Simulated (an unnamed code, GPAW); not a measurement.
**Polarisability and absorbance of two-dimensional MgI2 (model structure)**

Wanted: the polarisability per area and the absorbance of a MgI2 (model structure) sheet. The cell was made here by substitution or stacking, whether or not such a phase is known. The cell is first relaxed with the unnamed code.

Main program and level: GPAW 26.7.0; DFT, revPBE, plane-wave PAW (GPAW data sets), scalar-relativistic, RPA, optical limit.

This is a report of a sequence of runs, with most program output left out.

## 1. Starting point

The cell holds 3 atoms: 2 I and 1 Mg. Cell: a = 4.323 Å, b = 4.323 Å, c = 30.600 Å, α = 90.0°, β = 90.0°, γ = 60.0°. All Cd replaced by Mg in a single layer of CdI2. Vacuum lies along c. The height across the vacuum is the one that the program set for its solve, not the one typed.

## 2. Relaxation

The structure was built or cut out here, so it is relaxed before any spectrum is computed.

This step: DFT, revPBE, plane-wave PAW, default files, scalar-relativistic, relaxation (unnamed code).

File input.yaml:

```yaml
crystal:
  lattice:
    - [4.3230586217, 0.0, 0.0]
    - [2.1615293109, 3.7438785885, 0.0]
    - [0.0, 0.0, 19.42214369]
  atoms:
    - { symbol: I, position: [0.6666666667, 0.6666666667, 0.41246465] }
    - { symbol: I, position: [0.3333333333, 0.3333333333, 0.58753535] }
    - { symbol: Mg, position: [0.0, 0.0, 0.5] }
  periodic: [true, true, false]
kpoints:
  mp_grid: { grid: [6, 6, 1] }
scf:
  occupations: { method: fermi_dirac, width: 0.05 }
hamiltonian:
  xc: revpbe
output:
  forces: true
  stress: true
relax:
  f_tol: 0.02
  max_steps: 50
  cell: {}
```

On the command line:

```
$ dft run input.yaml --threads 1 --pin off --max-ram 4096MiB --backend cpu --events-out ev --progress --plain --runs-dir out
```

Elapsed: 26 s, on 1 thread of Arm Neoverse V2, shared host; peak memory 0.56 GiB.

With the open boundary the program solves in a cell lengthened to 30.6 Å along the normal; volumes below are of that cell.

Step by step:

```csv
step,energy less that of the first step (eV),largest force component (eV/Å),volume (Å³)
1,0.0000,0.1770,495.27
2,-0.0085,0.0714,492.58
3,-0.0116,0.0086,489.10
4,-0.0131,0.0115,483.65
5,-0.0132,0.0001,482.75
6*,-0.0130,0.0001,482.75
```

Relaxation steps marked * repeat the geometry before them on a plane-wave basis chosen anew for their cell, so energy and pressure can jump there.

Forces are held to the 12 operations that the run works with; a distortion that breaks them can't arise in this run.

| cell as run | before | after | change |
| --- | --- | --- | --- |
| a (Å) | 4.323 | 4.268 | -1.3 % |
| b (Å) | 4.323 | 4.268 | -1.3 % |

The atoms that moved most (Å, along periodic axes as changes of fractional coordinates times the final cell, across vacuum about the mean position):

```
atom     dx     dy      dz  length
  I2  0.000  0.000  -0.024   0.024
  I1  0.000  0.000   0.024   0.024
```

Final coordinates:

```
I Mg
1.0
     4.26806    0.00000    0.00000
     2.13403    3.69625    0.00000
     0.00000    0.00000   30.60050
I Mg
2 1
Direct
  0.66667 0.66667 0.26256
  0.33333 0.33333 0.37214
  0.00000 0.00000 0.31735
```

The relaxation ends with a largest force component of 9.8e-5 eV/Å.

## 3. Ground state

The self-consistent density comes first; it also tells whether there is a gap, which decides the occupations and the need for a Drude term.

This step: DFT, revPBE, plane-wave PAW (GPAW data sets), scalar-relativistic, ground state (GPAW 26.7.0).

The cell differs from the one that the last finished run ended in (c 30.600 → 19.422 Å).

File gs.py:

```python
from ase import Atoms
from ase.dft.bandgap import bandgap
from gpaw import GPAW, PW, FermiDirac

atoms = Atoms(['I', 'I', 'Mg'],
              cell=[[4.268060132859, -0.000000000029, 0.000000000000],
                    [2.134030066455, 3.696248499921, 0.000000000000],
                    [0.000000000000, 0.000000000000, 19.422143690000]],
              scaled_positions=[[0.666666666667, 0.666666666667, 0.413674923100],
                                [0.333333333333, 0.333333333333, 0.586325076900],
                                [0.000000000000, 0.000000000000, 0.500000000000]],
              pbc=[True, True, False])
atoms.calc = GPAW(mode=PW(500), xc='revPBE', kpts={'size': (6, 6, 1), 'gamma': True},
                  occupations=FermiDirac(0.05), maxiter=150, txt='gs.txt')
print('energy (eV)', atoms.get_potential_energy())
print('Fermi level (eV)', atoms.calc.get_fermi_level())
print('valence electrons', atoms.calc.get_number_of_electrons())
print('gap (eV)', bandgap(atoms.calc, output=None)[0])
print('direct gap (eV)', bandgap(atoms.calc, direct=True, output=None)[0])
atoms.calc.write('gs.gpw')
```

On the command line:

```
$ OMP_NUM_THREADS=1 python gs.py
```

Numbers from this step:

- energy: -7.232 eV
- Fermi energy: -1.317 eV
- gap on the k-mesh: 3.775 eV
- direct gap on the mesh: 4.025 eV
- electrons: 24

There is a gap, 3.77 eV on this mesh (points off the mesh can give less), so no carriers' term is needed.

## 4. Bands for the response

At the fixed density, many empty bands are solved on the mesh of the response, since the spectrum sums over them.

This step: DFT, revPBE, plane-wave PAW (GPAW data sets), scalar-relativistic, bands at fixed density (GPAW 26.7.0).

File nscf.py:

```python
from ase.dft.bandgap import bandgap
from gpaw import GPAW, FermiDirac

calc = GPAW('gs.gpw').fixed_density(kpts={'size': (18, 18, 1), 'gamma': True}, nbands=63, convergence={'bands': 57},
                                    occupations=FermiDirac(0.001), txt='nscf.txt')
print('gap (eV)', bandgap(calc, output=None)[0])
print('direct gap (eV)', bandgap(calc, direct=True, output=None)[0])
print('top band over the Fermi level (eV)', min(calc.get_eigenvalues(kpt=k)[56] for k in range(len(calc.get_ibz_k_points()))) - calc.get_fermi_level())
calc.write('full.gpw', mode='all')
```

On the command line:

```
$ OMP_NUM_THREADS=1 python nscf.py
```

## 5. Dielectric function, RPA

Transitions between filled and empty bands, summed over the zone, give the optical response, so mesh, band count and broadening shape it.

The induced potential is part of this response.

This step: DFT, revPBE, plane-wave PAW (GPAW data sets), scalar-relativistic, RPA, optical limit (GPAW 26.7.0).

File df.py:

```python
from gpaw.response.df import DielectricFunction

df = DielectricFunction('full.gpw', frequencies={'type': 'nonlinear', 'domega0': 0.03, 'omega2': 8},
                        ecut=80,
                        eta=0.2,
                        nbands=57,
                        truncation='2D',
                        txt='df.txt')
for direction in ['x', 'z']:
    df.get_polarizability(xc='RPA', direction=direction, filename=f'df_{direction}.csv')
```

On the command line:

```
$ OMP_NUM_THREADS=1 python df.py
```

Numbers from this step:

| Property | Result |
| --- | --- |
| static polarisability along x | 1.525 Å |
| strongest absorbance peak | 8.386 eV |
| peak absorbance | 11.51 % |

Some rows of df_x.csv (energy; Re and Im without local fields; Re and Im with them):

```text
0.000000, 1.970282, -0.000000, 1.524557, -0.000000
0.460735, 1.980624, 0.009082, 1.531929, 0.006473
0.943989, 2.014614, 0.019415, 1.556148, 0.013828
1.451455, 2.079262, 0.032324, 1.602175, 0.023001
1.984998, 2.187380, 0.050350, 1.679061, 0.035786
2.546682, 2.364360, 0.079431, 1.804794, 0.056431
3.138794, 2.669657, 0.138520, 2.021881, 0.098808
3.763875, 3.293982, 0.356106, 2.469730, 0.262059
4.424758, 3.867062, 1.325070, 2.763762, 0.978808
5.124608, 3.416242, 3.688618, 2.660054, 2.356784
5.866977, 2.613682, 4.143930, 2.030206, 2.836966
6.655862, 0.517156, 3.927555, 0.604687, 2.658008
7.495775, -0.826668, 4.009563, 0.073420, 2.680123
8.391833, -1.925077, 2.765285, -0.619741, 2.445821
9.349861, -1.342271, 1.239472, -0.928508, 1.163636
10.376517, -1.166951, 1.119700, -0.613006, 0.981795
11.479449, -1.089431, 0.648719, -0.744616, 0.851613
12.667487, -0.841149, 0.483668, -0.627600, 0.570288
13.950874, -0.647678, 0.358253, -0.483559, 0.386876
15.341572, -0.587687, 0.303570, -0.393124, 0.347375
```

Values under the direct gap are tails of Lorentzian lines. The absorbance of the free sheet, E ∥ x by photon energy; read off at these points:

photon energy (eV), absorbance of the free sheet, E ∥ x (%) and a bar:
```
     0.00        0.0 
     0.50        0.0 
     1.00        0.0 
     1.50        0.0 
     2.00        0.0 
     2.50        0.1 
     3.00        0.2 
     3.50        0.3 #
     4.00        1.3 ###
     4.50        2.9 #######
     5.00        6.2 ################
     5.50        7.7 ####################
     6.00       10.8 ############################
     6.07       11.0 #############################
     6.50       10.2 ##########################
     7.00        9.9 ##########################
     7.50       11.3 #############################
     8.00       11.2 #############################
     8.39       11.5 ##############################
     8.50       11.4 ##############################
     9.00        8.4 ######################
     9.50        6.4 #################
    10.00        6.4 #################
    10.50        6.3 ################
    11.00        6.3 ################
    11.50        5.8 ###############
    12.00        4.8 #############
    12.50        4.6 ############
    13.00        4.2 ###########
    13.50        3.5 #########
    14.00        3.3 #########
    14.50        3.4 #########
    15.00        3.5 #########
    15.50        3.3 #########
```

Values under the direct gap are tails of Lorentzian lines. The Im polarisability per area by photon energy; read off at these points:

```
photon energy (eV)  E ∥ x (Å)  E ∥ z (Å)
              0.00          0          0
              0.50    0.00704     4.0e-4
              1.00     0.0147     8.2e-4
              1.50     0.0240    0.00127
              2.00     0.0362    0.00176
              2.50     0.0543    0.00234
              3.00     0.0854    0.00306
              3.50      0.158    0.00409
              4.00      0.516    0.00607
              4.50       1.03     0.0141
              5.00       2.09     0.0291
              5.50       2.38     0.0279
              6.00       3.18     0.0413
              6.07       3.23     0.0466
              6.50       2.74     0.0674
              7.00       2.47     0.0683
              7.38       2.74     0.0785
              7.50       2.68     0.0856
              8.00       2.49      0.116
              8.50       2.38      0.144
              9.00       1.61      0.159
              9.50       1.13      0.147
             10.00       1.08      0.192
             10.50       1.01      0.164
             11.00      0.965      0.213
             11.50      0.842      0.316
             12.00      0.661      0.425
             12.50      0.603      0.498
             13.00      0.525      0.435
             13.50      0.421      0.477
             14.00      0.384      0.562
             14.50      0.377      0.600
             15.00      0.377      0.696
             15.50      0.342      0.816
```

Re polarisability per area against photon energy:

```
photon energy (eV)  E ∥ x (Å)  E ∥ z (Å)
               0.0       1.52      0.385
               0.5       1.53      0.386
               1.0       1.56      0.387
               1.5       1.61      0.390
               2.0       1.68      0.393
               2.5       1.79      0.398
               3.0       1.96      0.405
               3.5       2.24      0.414
               4.0       2.70      0.426
               4.5       2.82      0.442
               5.0       2.88      0.451
               5.5       1.92      0.457
               6.0       1.65      0.486
               6.5      0.744      0.482
               7.0      0.494      0.494
               7.5     0.0690      0.520
               8.0     -0.209      0.536
               8.5     -0.795      0.521
               9.0      -1.18      0.519
               9.5     -0.821      0.534
              10.0     -0.688      0.559
              10.5     -0.583      0.566
              11.0     -0.690      0.657
              11.5     -0.745      0.698
              12.0     -0.687      0.682
              12.5     -0.634      0.569
              13.0     -0.604      0.534
              13.5     -0.562      0.585
              14.0     -0.476      0.558
              14.5     -0.426      0.549
              15.0     -0.414      0.537
              15.5     -0.385      0.462
```

The absorbance of the free sheet, E ∥ x has its highest peak at 8.39 eV. 

## 6. Results

```json
{
 "static polarisability along x": "1.52 Å",
 "strongest absorbance peak": "8.39 eV",
 "peak absorbance": "11.5 %"
}
```

What this shows: At this level (revPBE, RPA) the MgI2 sheet has a static in-plane polarisability of 1.52 Å and absorbs 0.1 % of green light at normal incidence. In the base run the highest peak of the absorbance is 11.5 % of normally incident light, at 8.39 eV (E ∥ x, up to 16 eV). On the mesh the gap is 3.77 eV and the least direct gap 4.02 eV, so on this mesh the band edges lie at different points. Excitons and phonon-assisted transitions are missing; revPBE gaps are as a rule too small, which pulls the onset down and the polarisability up. Spin-orbit coupling is left out although heavy atoms are present. The sum runs over mesh points, so small or evenly spaced maxima can still be ripples of the mesh. The curves end at 16 eV, about where the summed bands run out. GPAW gives the polarisability directly, with the Coulomb interaction cut off across the sheet.

[Machine, clock and banner lines and Python warnings are left out of the logs.]

[Logs are printed without paths, hosts, clocks, repeated set-up lines and the standing remarks that a program may print on its own settings, such as how far it seeks lower states.]

[Hosts, paths, dates, database ids (printed as entryN), source tags and the programs' standing remarks are cut or masked in the printed files.]
